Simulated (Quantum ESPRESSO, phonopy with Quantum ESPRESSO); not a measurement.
# ZrO2 (Fm-3m): phonons against volume, part 6 of 8

Aim: how the vibrations of ZrO2 shift with volume, and the expansion that follows.

Quantum ESPRESSO 7.5; DFT LDA, scalar-relativistic, plane waves, GBRV ultrasoft pseudopotentials.

So far. Step 5 (Zone-centre response): The Born charges sum to zero within 0.0038 e; the rest is removed before use. Acoustic frequencies in this log differ from zero by the error of the sum rule, which ph.x does not impose. Step 6 (A displaced supercell): At this level the gap is 3.35 eV on the k-mesh of the self-consistent run, which can miss the band edges.

The database entry behind the starting cell differs from later determinations by our own check (about 0.5 % short), so it need not match the best structure at ambient conditions.

### Step 8. Lattice dynamics at this volume, V/V0 1

This step: DFT LDA, scalar-relativistic, plane waves, GBRV ultrasoft pseudopotentials (phonopy with Quantum ESPRESSO 4.10.0 / 7.5).

Wall time 2.6 min (8 threads of Intel Xeon at 2.70GHz, shared host); 18 min of CPU time.

Numbers from this step:

```
point group                  : m-3m
highest frequency            : 693 cm⁻¹
lowest frequency on the path : -190.7 cm⁻¹
```

Phonopy, LO-TO term from ph.x's tensors. Phonon branches along the path, in cm⁻¹:

| point | branch 1 | branch 2 | branch 3 | branch 4 | branch 5 | branch 6 | branch 7 | branch 8 | branch 9 |
| --- | --- | --- | --- | --- | --- | --- | --- | --- | --- |
| Γ | 0 | 0 | 0 | 265 | 265 | 582 | 582 | 582 | 665 |
| halfway | 105 | 105 | 261 | 298 | 298 | 400 | 579 | 579 | 680 |
| X | -191 | 139 | 139 | 320 | 320 | 360 | 564 | 564 | 693 |
| halfway | -155 | 140 | 162 | 326 | 328 | 351 | 560 | 568 | 684 |
| U | 87 | 142 | 206 | 304 | 352 | 365 | 547 | 578 | 662 |
| jump to K | 88 | 142 | 206 | 303 | 352 | 365 | 547 | 578 | 662 |
| halfway | 133 | 134 | 223 | 287 | 414 | 493 | 500 | 593 | 631 |
| Γ | 0 | 0 | 0 | 265 | 265 | 582 | 582 | 582 | 665 |
| halfway | 112 | 112 | 190 | 347 | 347 | 545 | 545 | 549 | 631 |
| L | 127 | 127 | 268 | 410 | 410 | 516 | 517 | 517 | 594 |
| halfway | 137 | 206 | 261 | 312 | 323 | 456 | 503 | 609 | 616 |
| W | 144 | 196 | 206 | 262 | 262 | 474 | 474 | 631 | 634 |
| halfway | -111 | 142 | 181 | 293 | 329 | 379 | 542 | 585 | 676 |
| X | -191 | 139 | 139 | 320 | 320 | 360 | 564 | 564 | 693 |

The phonon branches as a text plot (rows in cm⁻¹):

```
    675 |******************          ****                   *****
    638 |                  ***  *****    ****          *****
    601 |                  **********        ***********    **
    564 |******************        **********     ***         ***
    527 |  **              *     **         **********      **
    490 |    *              **  *                 **  ******
    454 |                     **                    *****  *
    417 |     **            **  *               ****        *
    380 |                 **                 ***    **       *
    343 |         *********      **         *        *       ****
    306 |     *********  **        **    ***          *     *****
    270 |*******           *  ***********       *************
    233 |                  ******            ***       *** **
    196 |    *           ***     **         *        **  **  *
    159 |  **     *   **********           *        *   *********
    122 |     ***********     *******       ************    * ***
     85 | *  *            *      *****   ***
     49 | ***                        *  *
     12 |*                            **
    -25 |                *
    -62 |
    -99 |                                                    *
   -135 |          **   *                                     *
   -172 |            ***                                       **
         Γ           X  U|K            Γ         L        W     X
```

The modes has structure finer than the step of the table below, so its rows give means over 25 cm⁻¹, whole bins alone (the curve runs from -195 to 724 cm⁻¹). Peaks (cm⁻¹: height): O 313.6: 0.0159, 579.2: 0.0292; Zr 134.6: 0.0424, 261.6: 0.0147.

Phonopy on the run's constants, 19x19x19 mesh, Gaussian sigma 6.6 cm⁻¹. Table of modes by wavenumber; means over each step; values in 1/cm⁻¹/cell:

| wavenumber (cm⁻¹) | O | Zr |
| --- | --- | --- |
| -175 | 2.8e-4 | 0 |
| -150 | 3.7e-4 | 0 |
| -125 | 5.5e-4 | 0 |
| -100 | 4.3e-4 | 0 |
| -75 | 2.5e-4 | 0 |
| -50 | 2.4e-4 | 0 |
| -25 | 1.5e-4 | 6.2e-7 |
| 0 | 5.1e-6 | 1.4e-5 |
| 25 | 1.8e-4 | 1.2e-4 |
| 50 | 4.3e-4 | 5.3e-4 |
| 75 | 8.6e-4 | 0.00175 |
| 100 | 0.00122 | 0.00620 |
| 125 | 0.00141 | 0.0273 |
| 150 | 0.00165 | 0.0222 |
| 175 | 0.00210 | 0.00858 |
| 200 | 0.00249 | 0.00815 |
| 225 | 0.00374 | 0.00738 |
| 250 | 0.00546 | 0.0109 |
| 275 | 0.00898 | 0.0109 |
| 300 | 0.0149 | 0.00640 |
| 325 | 0.0142 | 0.00357 |
| 350 | 0.0114 | 0.00192 |
| 375 | 0.0111 | 5.8e-4 |
| 400 | 0.0115 | 2.8e-4 |
| 425 | 0.00925 | 1.9e-4 |
| 450 | 0.00952 | 2.1e-4 |
| 475 | 0.00675 | 1.0e-4 |
| 500 | 0.0109 | 5.1e-5 |
| 525 | 0.0139 | 3.6e-5 |
| 550 | 0.0148 | 5.8e-5 |
| 575 | 0.0248 | 9.8e-5 |
| 600 | 0.0198 | 2.7e-4 |
| 625 | 0.0153 | 7.0e-4 |
| 650 | 0.0122 | 1.0e-3 |
| 675 | 0.00767 | 4.9e-4 |
| 700 | 0.00115 | 2.8e-5 |

No LO-TO term. The modes at Γ (shares of kinetic energy by element, %):

| mode | frequency (cm⁻¹) | symmetry | Zr % | O % |
| --- | --- | --- | --- | --- |
| 1 | 0.0 | T1u | 74 | 26 |
| 2 | 0.0 | T1u | 74 | 26 |
| 3 | 0.0 | T1u | 74 | 26 |
| 4 | 265.4 | T1u | 26 | 74 |
| 5 | 265.4 | T1u | 26 | 74 |
| 6 | 265.4 | T1u | 26 | 74 |
| 7 | 582.0 | T2g | 0 | 100 |
| 8 | 582.0 | T2g | 0 | 100 |
| 9 | 582.0 | T2g | 0 | 100 |

Displacements in mode 5 (265.4 cm⁻¹), the largest set to 1:
```
Zr1 -0.35  0.06 -0.18
O2   1.00 -0.18  0.53
O3   1.00 -0.18  0.53
```

Displacements in mode 9 (582.0 cm⁻¹), the largest set to 1:
```
Zr1  0.00  0.00  0.00
O2   1.00 -0.15  0.50
O3  -1.00  0.15 -0.50
```

The lowest frequency on the path is -191 cm⁻¹, so the cell is unstable here and gives no valid free energy.

The time given is that of the 2 pw.x runs on displaced cells behind this step.

### Step 9. Ground state at this cell, V/V0 1.015

A tight ground state at this cell gives the energy of this member; its pressure is the stress at this cutoff, which can carry an offset from the finite basis.

This step: DFT LDA, scalar-relativistic, plane waves, GBRV ultrasoft pseudopotentials (Quantum ESPRESSO 7.5).

System of this step: ZrO2. Symmetry: Fm-3m, No. 225, cubic system. The conventional cell has a = 5.053 Å, b = 5.053 Å, c = 5.053 Å, α = 90.00°, β = 90.00°, γ = 90.00°. Nearest to Zr lie 8 O at 2.19 Å. Nearest to O lie 4 Zr at 2.19 Å. Farther neighbours and most contacts between anions are not listed.

The input, scf.in:

```
&CONTROL
  calculation = 'scf'
  prefix      = 'x'
  outdir      = './tmp'
  pseudo_dir  = './pseudo'
  tprnfor     = .true.
  tstress     = .true.
/
&SYSTEM
  ibrav       = 0
  nat         = 3
  ntyp        = 2
  ecutwfc     = 45.0
  ecutrho     = 270.0
  occupations = 'fixed'
  nbnd        = 14
/
&ELECTRONS
  conv_thr         = 1.0d-12
  mixing_beta      = 0.7
  electron_maxstep = 100
/
ATOMIC_SPECIES
 Zr     91.2240  Zr.upf
 O      15.9990  O.upf
CELL_PARAMETERS angstrom
     0.000000000    2.526621394    2.526621394
     2.526621394    0.000000000    2.526621394
     2.526621394    2.526621394    0.000000000
ATOMIC_POSITIONS crystal
 Zr     0.000000000   0.000000000   0.000000000
 O      0.250000000   0.250000000   0.250000000
 O      0.750000000   0.750000000   0.750000000
K_POINTS automatic
 8 8 8 0 0 0
```

Run with:

```sh
$ OMP_NUM_THREADS=1 mpirun -n 8 pw.x -nk 8 -in scf.in > scf.out
```

Output:

```text
[banner, memory and clock lines left out]
Program PWSCF v.7.5

     Message from routine setup:
     using ibrav=0 with symmetry is DISCOURAGED, use correct ibrav instead

     G-vector sticks info

     bravais-lattice index     =            0
     lattice parameter (alat)  =       6.7523  a.u.
     unit-cell volume          =     217.6943 (a.u.)^3
     number of atoms/cell      =            3
     number of atomic types    =            2
     number of electrons       =        24.00
[...]
atom    3 type  2   force =    -0.00000000    0.00000000   -0.00000000

     Total force =     0.000000     Total SCF correction =     0.000000

     Computing stress (Cartesian axis) and pressure

     negative rho (up, down):  6.467E-02 0.000E+00
          total   stress  (Ry/bohr**3)                   (kbar)     P=      -38.75
[...]
0.00000000  -0.00026341   0.00000000            0.00      -38.75        0.00
   0.00000000   0.00000000  -0.00026341            0.00        0.00      -38.75

     XML data file, charge density, pseudopotentials, collected wavefunctions
[key lines of the parts left out:]
!    total energy              =    -164.35883086 Ry
convergence has been achieved in  13 iterations
```

Run time: 3.6 s. Hardware: 8 MPI ranks; 26 s of CPU time.

At this level the gap is 3.31 eV on the k-mesh of the self-consistent run, which can miss the band edges.

### Step 10. Zone-centre response

In a polar crystal the Born charges and ε∞ give the long-range dipole term that a finite supercell misses. They are those of this k-mesh and were not tested on a denser one; where the gap is small they converge slowly, and the LO modes with them.

The input, ph.in:

```
phonons
&INPUTPH
  prefix = 'x'
  outdir = './tmp'
  fildyn = 'x.dyn'
  tr2_ph = 1.0d-18
  epsil  = .true.
/
0.000000000 0.000000000 0.000000000
```

scf.in is that of step 9.

Run with:

```sh
$ OMP_NUM_THREADS=1 mpirun -n 8 ph.x -nk 8 -in ph.in > ph.out
```

Output:

```text
[banner, memory and clock lines left out]
Program PHONON v.7.5

     ./tmp/x.save/

     IMPORTANT: XC functional enforced from input :
     Exchange-correlation= PZ
                           (   1   1   0   0   0   0   0)
     Any further DFT definition will be discarded
     Please, verify this is what you really want

     G-vector sticks info

     Check: negative core charge=   -0.000003

     negative rho (up, down):  6.467E-02 0.000E+00
     Reading collected, re-writing distributed wavefunctions in ./tmp/

     Number and degeneracy of irreps per q-point
[...]
freq (    1) =      -0.230008 [THz] =      -7.672237 [cm-1]
     freq (    2) =      -0.230008 [THz] =      -7.672237 [cm-1]
     freq (    3) =      -0.230008 [THz] =      -7.672237 [cm-1]
[...]
freq (    8) =      17.045341 [THz] =     568.571363 [cm-1]
     freq (    9) =      17.045341 [THz] =     568.571363 [cm-1]
 **************************************************************************

     Mode symmetry, O_h (m-3m)  point group:

     freq (   1-   3) =         -7.7  [cm-1]   --> T_1u G_15  G_4- I
     freq (   4-   6) =        248.0  [cm-1]   --> T_1u G_15  G_4- I
     freq (   7-   9) =        568.6  [cm-1]   --> T_2g G_25' G_5+ R
```

It took 55 s on 8 MPI ranks.

The Born charges sum to zero within 0.0038 e; the rest is removed before use. Acoustic frequencies in this log differ from zero by the error of the sum rule, which ph.x does not impose.

### Step 11. Forces on a displaced cell

One atom (for the harmonic constants) or a pair of atoms (for the cubic ones) is moved by a few hundredths of an ångström; the forces on all atoms give a column of force constants. The threshold is tight because the forces are small.

System of this step: ZrO2. The structure is orthorhombic, space group Imm2 (No. 44). The conventional cell has a = 7.146 Å, b = 10.106 Å, c = 7.146 Å, α = 90.00°, β = 90.00°, γ = 90.00°. Nearest to Zr lie 8 O at 2.17 to 2.20 Å. Nearest to Zr lie 8 O at 2.19 Å. Nearest to O lie 4 Zr at 2.17 to 2.19 Å. Farther neighbours and most contacts between anions are not listed.

The input, disp-00001.in:

```
&CONTROL
  calculation = 'scf'
  prefix      = 'x'
  outdir      = './tmp'
  pseudo_dir  = './pseudo'
  tprnfor     = .true.
  disk_io     = 'none'
/
&SYSTEM
  ibrav       = 0
  nat         = 24
  ntyp        = 2
  ecutwfc     = 45.0
  ecutrho     = 270.0
  occupations = 'fixed'
  nbnd        = 98
/
&ELECTRONS
  conv_thr         = 1.0d-11
  mixing_beta      = 0.7
  electron_maxstep = 100
/
ATOMIC_SPECIES
 Zr     91.2240  Zr.upf
 O      15.9990  O.upf
CELL_PARAMETERS angstrom
     0.000000000    5.053242787    5.053242787
     5.053242787    0.000000000    5.053242787
     5.053242787    5.053242787    0.000000000
ATOMIC_POSITIONS crystal
 Zr     0.002798626   0.000000000   0.000000000
 Zr     0.500000000   0.000000000   0.000000000
 Zr     0.000000000   0.500000000   0.000000000
 Zr     0.500000000   0.500000000   0.000000000
 Zr     0.000000000   0.000000000   0.500000000
 Zr     0.500000000   0.000000000   0.500000000
 Zr     0.000000000   0.500000000   0.500000000
 Zr     0.500000000   0.500000000   0.500000000
 O      0.125000000   0.125000000   0.125000000
 O      0.625000000   0.125000000   0.125000000
 O      0.125000000   0.625000000   0.125000000
 O      0.625000000   0.625000000   0.125000000
 O      0.125000000   0.125000000   0.625000000
 O      0.625000000   0.125000000   0.625000000
 O      0.125000000   0.625000000   0.625000000
 O      0.625000000   0.625000000   0.625000000
 O      0.375000000   0.375000000   0.375000000
 O      0.875000000   0.375000000   0.375000000
 O      0.375000000   0.875000000   0.375000000
 O      0.875000000   0.875000000   0.375000000
 O      0.375000000   0.375000000   0.875000000
 O      0.875000000   0.375000000   0.875000000
 O      0.375000000   0.875000000   0.875000000
 O      0.875000000   0.875000000   0.875000000
K_POINTS automatic
 3 3 3 0 0 0
```

Run with:

```sh
$ OMP_NUM_THREADS=1 mpirun -n 4 pw.x -nk 4 -in disp-00001.in > disp-00001.out
```

Output:

```text
[banner, memory and clock lines left out]
Program PWSCF v.7.5

     Message from routine setup:
     using ibrav=0 with symmetry is DISCOURAGED, use correct ibrav instead

     G-vector sticks info

     bravais-lattice index     =            0
     lattice parameter (alat)  =      13.5047  a.u.
     unit-cell volume          =    1741.5546 (a.u.)^3
     number of atoms/cell      =           24
     number of atomic types    =            2
     number of electrons       =       192.00
[...]
atom    1 type  1   force =     0.00000000   -0.00790589   -0.00790589
     atom    2 type  1   force =    -0.00000000    0.00492686    0.00492686
     atom    3 type  1   force =     0.00241377   -0.00246155    0.00251238
[...]
atom   23 type  2   force =     0.00037867    0.00047017    0.00047017
     atom   24 type  2   force =    -0.00053780    0.00028533    0.00028533

     Total force =     0.016050     Total SCF correction =     0.000001
     Message from routine punch:
     Nothing written, as per user request (disk_io='none')
[key lines of the parts left out:]
!    total energy              =   -1314.87041610 Ry
convergence has been achieved in  18 iterations
```

Run time: 1.8 min. Hardware: 4 MPI ranks.

### Step 12. Lattice dynamics at this volume, V/V0 1.015

This step: DFT LDA, scalar-relativistic, plane waves, GBRV ultrasoft pseudopotentials (phonopy with Quantum ESPRESSO 4.10.0 / 7.5).

The job ended after 2.6 min (8 threads).

The lowest frequency on the path is -202 cm⁻¹, so the cell is unstable here and gives no valid free energy. The highest zone-centre mode (no LO–TO term) moved by -2.3 % for a volume change of +1.5 %.

The time given is that of the 2 pw.x runs on displaced cells behind this step.

### Step 13. Self-consistent run, V/V0 0.985

A tight ground state at this cell gives the energy of this member; its pressure is the stress at this cutoff, which can carry an offset from the finite basis.

This step: DFT LDA, scalar-relativistic, plane waves, GBRV ultrasoft pseudopotentials (Quantum ESPRESSO 7.5).

System of this step: ZrO2. Symmetry: Fm-3m, No. 225, cubic system. Conventional cell: a = 5.003 Å, b = 5.003 Å, c = 5.003 Å, α = 90.00°, β = 90.00°, γ = 90.00°. Zr has 8 O at 2.17 Å nearest. Nearest to O lie 4 Zr at 2.17 Å. Farther neighbours and most contacts between anions are not listed.

Edit scf.in of step 10 so:

```diff
@@ -26,5 +26,5 @@
 CELL_PARAMETERS angstrom
-     0.000000000    2.526621394    2.526621394
-     2.526621394    0.000000000    2.526621394
-     2.526621394    2.526621394    0.000000000
+     0.000000000    2.501479214    2.501479214
+     2.501479214    0.000000000    2.501479214
+     2.501479214    2.501479214    0.000000000
 ATOMIC_POSITIONS crystal
```

Run with:

```sh
$ OMP_NUM_THREADS=1 mpirun -n 8 pw.x -nk 8 -in scf.in > scf.out
```

Output:

```text
[banner, memory and clock lines left out]
Program PWSCF v.7.5

     Message from routine setup:
     using ibrav=0 with symmetry is DISCOURAGED, use correct ibrav instead

     G-vector sticks info

     bravais-lattice index     =            0
     lattice parameter (alat)  =       6.6851  a.u.
     unit-cell volume          =     211.2600 (a.u.)^3
     number of atoms/cell      =            3
     number of atomic types    =            2
     number of electrons       =        24.00
[...]
atom    3 type  2   force =    -0.00000000    0.00000000    0.00000000

     Total force =     0.000000     Total SCF correction =     0.000000

     Computing stress (Cartesian axis) and pressure

     negative rho (up, down):  6.439E-02 0.000E+00
          total   stress  (Ry/bohr**3)                   (kbar)     P=       42.60
[...]
0.00000000   0.00028957   0.00000000            0.00       42.60        0.00
   0.00000000   0.00000000   0.00028957            0.00        0.00       42.60

     XML data file, charge density, pseudopotentials, collected wavefunctions
[key lines of the parts left out:]
!    total energy              =    -164.35871712 Ry
convergence has been achieved in  19 iterations
```

It took 4.3 s on 8 MPI ranks.

The run ends at a pressure of 4.26 GPa.

### Step 14. Born charges and dielectric tensor

In a polar crystal the Born charges and ε∞ give the long-range dipole term that a finite supercell misses. They are those of this k-mesh and were not tested on a denser one; where the gap is small they converge slowly, and the LO modes with them.

ph.in is that of step 10.

scf.in is that of step 13.

Run with:

```sh
$ OMP_NUM_THREADS=1 mpirun -n 8 ph.x -nk 8 -in ph.in > ph.out
```

Output:

```text
[banner, memory and clock lines left out]
Program PHONON v.7.5

     ./tmp/x.save/

     IMPORTANT: XC functional enforced from input :
     Exchange-correlation= PZ
                           (   1   1   0   0   0   0   0)
     Any further DFT definition will be discarded
     Please, verify this is what you really want

     G-vector sticks info

     Check: negative core charge=   -0.000003

     negative rho (up, down):  6.439E-02 0.000E+00
     Reading collected, re-writing distributed wavefunctions in ./tmp/

     Number and degeneracy of irreps per q-point
[...]
freq (    1) =      -0.207805 [THz] =      -6.931637 [cm-1]
     freq (    2) =      -0.207805 [THz] =      -6.931637 [cm-1]
     freq (    3) =      -0.207805 [THz] =      -6.931637 [cm-1]
[...]
freq (    8) =      17.846200 [THz] =     595.285141 [cm-1]
     freq (    9) =      17.846200 [THz] =     595.285141 [cm-1]
 **************************************************************************

     Mode symmetry, O_h (m-3m)  point group:

     freq (   1-   3) =         -6.9  [cm-1]   --> T_1u G_15  G_4- I
     freq (   4-   6) =        281.7  [cm-1]   --> T_1u G_15  G_4- I
     freq (   7-   9) =        595.3  [cm-1]   --> T_2g G_25' G_5+ R
```

Wall time 51 s (8 MPI ranks); 6.8 min of CPU time.

The Born charges sum to zero within 0.0038 e; the rest is removed before use. Acoustic frequencies in this log differ from zero by the error of the sum rule, which ph.x does not impose.

### Step 15. Forces on a displaced cell

One atom (for the harmonic constants) or a pair of atoms (for the cubic ones) is moved by a few hundredths of an ångström; the forces on all atoms give a column of force constants. The threshold is tight because the forces are small.

System of this step: ZrO2. Symmetry: Imm2, No. 44, orthorhombic system. Conventional cell: a = 7.075 Å, b = 10.006 Å, c = 7.075 Å, α = 90.00°, β = 90.00°, γ = 90.00°. Zr has 8 O at 2.15 to 2.18 Å nearest. Nearest to Zr lie 8 O at 2.17 Å. O has 4 Zr at 2.15 to 2.17 Å nearest. Farther neighbours and most contacts between anions are not listed.

Edit disp-00001.in of step 11 so:

```diff
@@ -26,7 +26,7 @@
 CELL_PARAMETERS angstrom
-     0.000000000    5.053242787    5.053242787
-     5.053242787    0.000000000    5.053242787
-     5.053242787    5.053242787    0.000000000
+     0.000000000    5.002958429    5.002958429
+     5.002958429    0.000000000    5.002958429
+     5.002958429    5.002958429    0.000000000
 ATOMIC_POSITIONS crystal
- Zr     0.002798626   0.000000000   0.000000000
+ Zr     0.002826755   0.000000000   0.000000000
  Zr     0.500000000   0.000000000   0.000000000
```

Run with:

```sh
$ OMP_NUM_THREADS=1 mpirun -n 4 pw.x -nk 4 -in disp-00001.in > disp-00001.out
```

Output:

```text
[banner, memory and clock lines left out]
Program PWSCF v.7.5

     Message from routine setup:
     using ibrav=0 with symmetry is DISCOURAGED, use correct ibrav instead

     G-vector sticks info

     bravais-lattice index     =            0
     lattice parameter (alat)  =      13.3703  a.u.
     unit-cell volume          =    1690.0801 (a.u.)^3
     number of atoms/cell      =           24
     number of atomic types    =            2
     number of electrons       =       192.00
[...]
atom    1 type  1   force =     0.00000000   -0.00900962   -0.00900962
     atom    2 type  1   force =    -0.00000000    0.00513654    0.00513654
     atom    3 type  1   force =     0.00251890   -0.00254488    0.00261652
[...]
atom   23 type  2   force =     0.00010682    0.00072598    0.00072598
     atom   24 type  2   force =    -0.00028969    0.00052180    0.00052180

     Total force =     0.017504     Total SCF correction =     0.000004
     Message from routine punch:
     Nothing written, as per user request (disk_io='none')
[key lines of the parts left out:]
!    total energy              =   -1314.86948491 Ry
convergence has been achieved in  17 iterations
```

Wall time 1.8 min (4 MPI ranks).

(Part 6 of 8 ends here.)

[Logs are printed without paths, hosts, clocks, repeated set-up lines and the standing remarks that a program may print on its own settings, such as how far it seeks lower states.]

[Hosts, paths, dates, database ids (printed as entryN), source tags and the programs' standing remarks are cut or masked in the printed files.]

[A step with changed settings may run another functional than the one named; its input shows which.]

[Of the runs on displaced cells, only some may be shown.]
